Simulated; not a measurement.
**Charge state 0 of V_Si in SiC (P6_3mc)**

One charge state (0) of a vacancy in SiC (P6_3mc), run in a cell of 192 host atoms with 1 Si taken out.

Main program and level: unnamed code; plane-wave PAW DFT, PBEsol and HSE06; relaxation and single points of a defect supercell.

This is a report of a sequence of runs, with most program output left out.

In doubt: a hybrid run on one k-point (steps 6, 7), which bears on gaps, levels and energies.

### 1. The starting structure

The cell holds 191 atoms: 95 Si and 96 C. Cell: a = 12.315 Å, b = 12.315 Å, c = 15.108 Å, α = 90.0°, β = 90.0°, γ = 120.0°. It derives from SiC (space group P6_3mc). Nearest the centre at fractional (0.500, 0.500, 0.500): C83 at 1.89 Å, C130 at 1.89 Å, C71 at 1.89 Å, C127 at 1.89 Å, Si65 at 3.08 Å, Si113 at 3.08 Å, Si136 at 3.08 Å, Si77 at 3.08 Å.

Known beforehand: the electronic dielectric constant, (7.09, 7.09, 7.35), and the static one, (10.42, 10.42, 10.95), computed on the host (DFPT, PBEsol).

The cell's shortest repeat is 12.3 Å.

Spin is on, and the cell's moment is fixed at 2 μB.

### 2. Geometry, PBEsol

Each atom starts 0.04 Å or so off its site in a random direction: a symmetric start keeps its symmetry, and would miss off-centre moves and Jahn–Teller distortions. Forces are taken at one point at (¼, ¼, ¼). The moment is locked at 2 μB to get this spin state; other moments, where tried, are runs of their own.

q0_M2.relax/input.yaml

```yaml
crystal:
  lattice:
    - [3.07885012, 0.0, 0.0]
    - [-1.53942506, 2.66636242, 0.0]
    - [0.0, 0.0, 15.10824742]
  atoms:
    - { symbol: Si, position: [0.333333, 0.666667, 0.832997] }
    - { symbol: Si, position: [0.666667, 0.333333, 0.332997] }
    - { symbol: Si, position: [0.666667, 0.333333, 0.666503] }
    - { symbol: Si, position: [0.333333, 0.666667, 0.166503] }
    - { symbol: Si, position: [0.0, 0.0, 0.499716] }
    - { symbol: Si, position: [0.0, 0.0, 0.999716] }
    - { symbol: C, position: [0.0, 0.0, 0.874371] }
    - { symbol: C, position: [0.0, 0.0, 0.374371] }
    - { symbol: C, position: [0.333333, 0.666667, 0.708005] }
    - { symbol: C, position: [0.666667, 0.333333, 0.208005] }
    - { symbol: C, position: [0.666667, 0.333333, 0.54151] }
    - { symbol: C, position: [0.333333, 0.666667, 0.04151] }
  supercell: [4, 4, 1]
  defects: [{ vacancy: 124 }]
basis:
  ecutwfc: 420
  xc_grid: 2
hamiltonian:
  xc: pbesol
  pseudopotentials: { kind: paw, paw: { folder: soft_1 }, xc_functional: pbe }
kpoints:
  mp_grid: { grid: [1, 1, 1], shift: [0.25, 0.25, 0.25] }
magnetization:
  spin_polarized: true
  initial_magnetization: 2
  spin_locking: { lock_magnetization: hard }
scf:
  occupations: { method: fixed }
  max_iter: 80
output:
  forces: true
  charged_corrections:
    epsilon: [7.09, 7.09, 7.35]
    static_epsilon: [10.42, 10.42, 10.95]
    defect_position: [0.5, 0.5, 0.499716]
relax:
  f_tol: 0.02
  max_steps: 60
  random_displacement: { amplitude: 0.04, seed: 577 }
checkpoint:
  write: "../q0_M2.relax.run"
  compress: false
  write_wavefunctions: true
  write_every: 100000
```

Run with:

```sh
dft run input.yaml --threads 32 --pin off --max-ram 84787MiB --backend cuda --events-out ev --progress --plain --runs-dir out --max-vram 78GiB
```

It took 14 s on 1 × NVIDIA GB200 with 32 threads of Arm Neoverse V2, shared host; peak memory 3 GiB; 44 s of CPU time.

Step by step:

| step | energy less that of the first step (eV) | largest force component (eV/Å) |
| --- | --- | --- |
| 1 | 0.0000 | 1.7540 |
| 2 | -2.9175 | 0.9501 |
| 3 | -3.8575 | 0.1062 |
| 4 | -3.8602 | 0.0945 |
| 5 | -3.8634 | 0.0039 |
| 6 | -3.8634 | 0.0039 |

The atoms that moved most (Å, from the sites as typed, ahead of the random displacement, the mean shift of all atoms taken out):

| atom | dx | dy | dz | length |
| --- | --- | --- | --- | --- |
| C71 | -0.010 | -0.166 | 0.067 | 0.180 |
| C130 | 0.139 | 0.092 | 0.066 | 0.179 |
| C127 | -0.016 | 0.010 | -0.162 | 0.163 |
| C83 | -0.120 | 0.069 | 0.045 | 0.146 |
| Si136 | 0.026 | 0.004 | -0.022 | 0.034 |
| Si77 | 0.011 | -0.025 | -0.021 | 0.034 |
| Si75 | 0.024 | -0.014 | 0.007 | 0.029 |
| Si122 | 0.000 | 0.009 | 0.019 | 0.021 |

The largest force component ends at 0.0039 eV/Å, within the tolerance of 0.02 eV/Å. The energy fell by 3.86 eV, counted from the randomly displaced start.

The atoms nearest to the centre after the run:

| atom | distance (Å) |
| --- | --- |
| C83 | 2.031 |
| C127 | 2.058 |
| C130 | 2.064 |
| C71 | 2.065 |
| Si113 | 3.066 |
| Si172 | 3.067 |
| Si77 | 3.069 |
| Si136 | 3.069 |
| Si75 | 3.072 |
| Si122 | 3.072 |
| Si62 | 3.073 |
| Si65 | 3.082 |
| Si184 | 3.083 |
| Si123 | 3.086 |
| Si63 | 3.086 |
| Si74 | 3.091 |

### 3. Single point on the relaxed structure

The energy is taken again at the zone centre alone, on the same structure.

The sampling is now the zone centre alone.

q0_M2.gamma/input.yaml

```yaml
crystal:
  checkpoint: "../q0_M2.relax.run"
  host: checkpoint
basis:
  ecutwfc: 420
  xc_grid: 2
hamiltonian:
  xc: pbesol
  pseudopotentials: { kind: paw, paw: { folder: soft_1 }, xc_functional: pbe }
kpoints:
  mp_grid: { grid: [1, 1, 1] }
magnetization:
  spin_polarized: true
  initial_magnetization: 2
  spin_locking: { lock_magnetization: hard }
scf:
  occupations: { method: fixed }
  max_iter: 80
output:
  forces: true
  charged_corrections:
    epsilon: [7.09, 7.09, 7.35]
    static_epsilon: [10.42, 10.42, 10.95]
    defect_position: [0.5, 0.5, 0.499716]
  eigenvalues: true
checkpoint:
  read: "../q0_M2.relax.run"
  write: "../q0_M2.gamma.run"
  compress: false
  write_wavefunctions: false
  write_every: 100000
```

Run time: 3.2 s. Hardware: 1 × NVIDIA GB200 with 32 threads; peak memory 1.4 GiB; 7 s of CPU time.

Under PBEsol at the zone centre alone the largest force component on this structure is 0.18 eV/Å, so it isn't at rest in these settings. Filled and empty levels lie 0.19 eV apart.

The largest moments in the atoms' spheres: C127 0.34, C71 0.29, C130 0.29, C83 -0.09, C11 0.04, C190 0.04 μB.

### 4. Levels and charges at this geometry

This run also reports how far each state near the gap is spread, and the spin density at the nuclei.

The sampling is now one point at (¼, ¼, ¼).

q0_M2.quarter/input.yaml, as its differences from q0_M2.gamma/input.yaml of step 3:

```diff
@@ -10,3 +10,3 @@
 kpoints:
-  mp_grid: { grid: [1, 1, 1] }
+  mp_grid: { grid: [1, 1, 1], shift: [0.25, 0.25, 0.25] }
 magnetization:
@@ -25,5 +25,7 @@
   eigenvalues: true
+  eigenstates: { localisation: true }
+  efg: {}
 checkpoint:
   read: "../q0_M2.relax.run"
-  write: "../q0_M2.gamma.run"
+  write: "../q0_M2.quarter.run"
   compress: false
```

The job ended after 6.6 s (1 × NVIDIA GB200 with 32 threads; peak memory 2.6 GiB).

From eigenstates.tsv, first k-point; energies on the run's zero. The participation number counts the atoms that a state is spread over, of 191; bands count from 0.

| spin | band | energy (eV) | occupation | participation | largest share on | share |
| --- | --- | --- | --- | --- | --- | --- |
| down | 375 | 8.891 | 1.00 | 129.3 | C91 | 0.02 |
| down | 376 | 8.920 | 1.00 | 115.7 | C83 | 0.03 |
| down | 377 | 8.982 | 1.00 | 130.4 | C7 | 0.02 |
| down | 378 | 9.020 | 1.00 | 128.2 | C58 | 0.02 |
| down | 379 | 9.116 | 1.00 | 138.8 | C187 | 0.01 |
| down | 380 | 9.123 | 1.00 | 134.7 | C130 | 0.02 |
| down | 381 | 9.976 | 0.00 | 10.8 | C83 | 0.21 |
| down | 382 | 10.378 | 0.00 | 6.2 | C71 | 0.28 |
| down | 383 | 10.527 | 0.00 | 6.2 | C127 | 0.36 |
| down | 384 | 11.805 | 0.00 | 141.1 | Si183 | 0.01 |
| down | 385 | 11.832 | 0.00 | 172.9 | Si146 | 0.01 |
| up | 377 | 8.953 | 1.00 | 127.4 | C7 | 0.02 |
| up | 378 | 8.992 | 1.00 | 128.1 | C70 | 0.02 |
| up | 379 | 9.074 | 1.00 | 124.8 | C154 | 0.02 |
| up | 380 | 9.102 | 1.00 | 127.3 | C167 | 0.01 |
| up | 381 | 9.373 | 1.00 | 9.1 | C130 | 0.24 |
| up | 382 | 9.563 | 1.00 | 8.1 | C127 | 0.31 |
| up | 383 | 9.965 | 0.00 | 4.9 | C83 | 0.44 |
| up | 384 | 11.796 | 0.00 | 143.4 | Si183 | 0.01 |
| up | 385 | 11.824 | 0.00 | 173.1 | Si158 | 0.01 |
| up | 386 | 11.991 | 0.00 | 174.1 | Si158 | 0.01 |
| up | 387 | 12.003 | 0.00 | 178.2 | Si146 | 0.01 |

Under PBEsol at one point at (¼, ¼, ¼), the highest filled state is spin up, spread over 8 of 191 atoms, and the lowest empty one, 0.40 eV above it, is spin up, spread over 5 of 191 atoms.

The largest moments in the atoms' spheres: C127 0.33, C130 0.32, C71 0.32, C83 -0.14, C176 0.03, C57 0.03 μB.

Contact couplings A = (2/3) μ0 ge μB gN μN ρs / (2S h), for each element's most abundant magnetic isotope:

| atom | isotope | distance from the centre (Å) | contact spin density (e/Å³) | A (MHz) |
| --- | --- | --- | --- | --- |
| C127 | 13C | 2.06 | 0.555 | 46.2 |
| C130 | 13C | 2.06 | 0.518 | 43.2 |
| C71 | 13C | 2.06 | 0.514 | 42.8 |
| Si113 | 29Si | 3.07 | -0.169 | 11.2 |
| Si172 | 29Si | 3.07 | -0.169 | 11.2 |
| Si122 | 29Si | 3.07 | -0.169 | 11.1 |
| Si62 | 29Si | 3.07 | -0.169 | 11.1 |
| Si74 | 29Si | 3.09 | -0.163 | 10.7 |
| C11 | 13C | 4.75 | 0.123 | 10.3 |
| C190 | 13C | 4.75 | 0.123 | 10.3 |

### 5. Single point

The relaxed structure is kept and the sampling changed to a 2×2×2 shifted mesh.

The sampling is now a 2×2×2 shifted mesh.

q0_M2.mesh/input.yaml, as its differences from q0_M2.quarter/input.yaml of step 4:

```diff
@@ -10,3 +10,3 @@
 kpoints:
-  mp_grid: { grid: [1, 1, 1], shift: [0.25, 0.25, 0.25] }
+  mp_grid: { grid: [2, 2, 2], shift: [0.5, 0.5, 0.5] }
 magnetization:
@@ -25,7 +25,5 @@
   eigenvalues: true
-  eigenstates: { localisation: true }
-  efg: {}
 checkpoint:
   read: "../q0_M2.relax.run"
-  write: "../q0_M2.quarter.run"
+  write: "../q0_M2.mesh.run"
   compress: false
```

The job ended after 7.2 s (1 × NVIDIA GB200 with 32 threads; peak memory 1.9 GiB).

Under PBEsol at a 2×2×2 shifted mesh the largest force component on this structure is 0.06 eV/Å. Filled and empty levels lie 0.19 eV apart.

The largest moments in the atoms' spheres: C127 0.33, C130 0.32, C71 0.32, C83 -0.14, C11 0.03, C190 0.03 μB.

### 6. Single point on the relaxed structure, HSE06

Exact exchange opens the gap and lessens the self-interaction that spreads bound carriers; this run is a single point, since a relaxation would cost many times more. This run also reports how far each state near the gap is spread, and the spin density at the nuclei.

The sampling is now the zone centre alone.

q0_M2.hyb/input.yaml

```yaml
crystal:
  checkpoint: "../q0_M2.relax.run"
  host: checkpoint
basis:
  ecutwfc: 420
  xc_grid: 2
hamiltonian:
  xc: hse06
  pseudopotentials: { kind: paw, paw: { folder: soft_1 } }
kpoints:
  mp_grid: { grid: [1, 1, 1] }
magnetization:
  spin_polarized: true
  initial_magnetization: 2
  spin_locking: { lock_magnetization: hard }
scf:
  occupations: { method: fixed }
  max_iter: 80
output:
  forces: true
  charged_corrections:
    epsilon: [7.09, 7.09, 7.35]
    static_epsilon: [10.42, 10.42, 10.95]
    defect_position: [0.5, 0.5, 0.499716]
  eigenvalues: true
  eigenstates: { localisation: true }
  efg: {}
checkpoint:
  read: "../q0_M2.relax.run"
  write: "../q0_M2.hyb.run"
  compress: false
  write_wavefunctions: false
  write_every: 100000
```

It took 32 s on 1 × NVIDIA GB200 with 32 threads; peak memory 3.2 GiB; 4.4 min of CPU time.

Under HSE06 at the zone centre alone the largest force component on this structure is 0.32 eV/Å, so it isn't at rest in these settings.

Under HSE06 at the zone centre alone, the highest filled state is spin up, spread over 20 of 191 atoms, and the lowest empty one, 1.42 eV above it, is spin down, spread over 11 of 191 atoms.

The largest moments in the atoms' spheres: C127 0.40, C130 0.39, C71 0.39, C83 -0.30, C11 0.03, C190 0.03 μB.

Contact couplings A = (2/3) μ0 ge μB gN μN ρs / (2S h), for each element's most abundant magnetic isotope:

| atom | isotope | distance from the centre (Å) | contact spin density (e/Å³) | A (MHz) |
| --- | --- | --- | --- | --- |
| C127 | 13C | 2.06 | 0.707 | 58.9 |
| C130 | 13C | 2.06 | 0.652 | 54.3 |
| C71 | 13C | 2.06 | 0.651 | 54.2 |
| C83 | 13C | 2.03 | -0.429 | -35.8 |
| Si65 | 29Si | 3.08 | -0.249 | 16.4 |

### 7. Single point

Exact exchange opens the gap and lessens the self-interaction that spreads bound carriers; this run is a single point, since a relaxation would cost many times more.

The sampling is now one point at (¼, ¼, ¼).

q0_M2.hybq/input.yaml, as its differences from q0_M2.hyb/input.yaml of step 6:

```diff
@@ -10,3 +10,3 @@
 kpoints:
-  mp_grid: { grid: [1, 1, 1] }
+  mp_grid: { grid: [1, 1, 1], shift: [0.25, 0.25, 0.25] }
 magnetization:
@@ -25,7 +25,5 @@
   eigenvalues: true
-  eigenstates: { localisation: true }
-  efg: {}
 checkpoint:
   read: "../q0_M2.relax.run"
-  write: "../q0_M2.hyb.run"
+  write: "../q0_M2.hybq.run"
   compress: false
```

Wall time 50 s (1 × NVIDIA GB200 with 32 threads); peak memory 6.5 GiB.

Under HSE06 at one point at (¼, ¼, ¼) the largest force component on this structure is 0.30 eV/Å, so it isn't at rest in these settings. Filled and empty levels lie 1.68 eV apart, against 0.40 eV under PBEsol at the same k-points.

The largest moments in the atoms' spheres: C127 0.40, C130 0.40, C71 0.40, C83 -0.34, C11 0.03, C190 0.03 μB.

From the caveats of place-levels on the HSE06 run of this state at one point at (¼, ¼, ¼), each cut to its opening words:

- charge 0 (2 μB): flagged: stability check not made

### 8. Results

```
charge                                                                     : 0
total moment                                                               : 2.00 μB, locked in the input
energy gained in the first finished relaxation of this state as set up     : 3.86 eV, from the randomly displaced start
largest displacement from the ideal sites (PBEsol)                         : 0.18 Å
atoms nearest to the centre (PBEsol)                                       : C 2.03, C 2.06, C 2.06, C 2.06, Si 3.07, Si 3.07, Si 3.07, Si 3.07, Si 3.07, Si 3.07, Si 3.07, Si 3.08, Si 3.08, Si 3.09 Å
largest moment in an atom's sphere (PBEsol, zone centre alone)             : 0.34 μB on C127, 2.1 Å from the centre
highest filled state at the first k-point (PBEsol, one point at (¼, ¼, ¼)) : spin up, spread over 8 of 191 atoms
lowest empty state at the first k-point (PBEsol, one point at (¼, ¼, ¼))   : 0.40 eV above it, spin up, spread over 5 of 191 atoms
largest moment in an atom's sphere (PBEsol, one point at (¼, ¼, ¼))        : 0.33 μB on C127, 2.1 Å from the centre; 2 others come within a tenth of that
largest contact hyperfine coupling (PBEsol, one point at (¼, ¼, ¼))        : 46 MHz (13C, C127)
largest moment in an atom's sphere (PBEsol, 2×2×2 shifted mesh)            : 0.33 μB on C127, 2.1 Å from the centre; 2 others come within a tenth of that
highest filled state at the first k-point (HSE06, zone centre alone)       : spin up, spread over 20 of 191 atoms
lowest empty state at the first k-point (HSE06, zone centre alone)         : 1.42 eV above it, spin down, spread over 11 of 191 atoms
largest moment in an atom's sphere (HSE06, zone centre alone)              : 0.40 μB on C127, 2.1 Å from the centre; 2 others come within a tenth of that
largest moment in an atom's sphere (HSE06, one point at (¼, ¼, ¼))         : 0.40 μB on C127, 2.1 Å from the centre; 2 others come within a tenth of that
```

What this shows: At charge 0 the cell relaxes by 3.86 eV from its start (a figure that depends in part on that start) in its first finished relaxation; after the last one (PBEsol) atoms stand up to 0.18 Å from the ideal sites; at the first k-point (PBEsol, one point at (¼, ¼, ¼)) the highest filled state is spread over 8 of 191 atoms and the lowest empty one lies 0.40 eV above it. place-levels (HSE06) holds charge 0 at 2 μB, and puts (0/−1) at 1.26 eV above the valence top, with a gap of 2.90 eV. The energy fell by 3.863 eV from the randomly displaced start; against the sites as typed, C71 ends farthest off, by 0.18 Å, once the mean shift is taken out. Under PBEsol at the zone centre alone the largest force component on this structure is 0.18 eV/Å, so it isn't at rest in these settings. Under HSE06 at the zone centre alone the largest force component on this structure is 0.32 eV/Å, so it isn't at rest in these settings. What this leaves open (PBEsol results): one k-point off the zone centre stands for the whole zone; PBEsol makes the gap too small and tends to spread out bound carriers.

[Logs are printed without paths, hosts, clocks, repeated set-up lines and the standing remarks that a program may print on its own settings, such as how far it seeks lower states.]

[Hosts, paths, dates, database ids (printed as entryN), source tags and the programs' standing remarks are cut or masked in the printed files.]

[A defect's name tells the site on which it was built; relaxed atoms can leave that site.]

[For some hosts the program warned that the k-mesh of the response run may be too coarse for force constants and the static dielectric constant; such warnings are not shown here.]
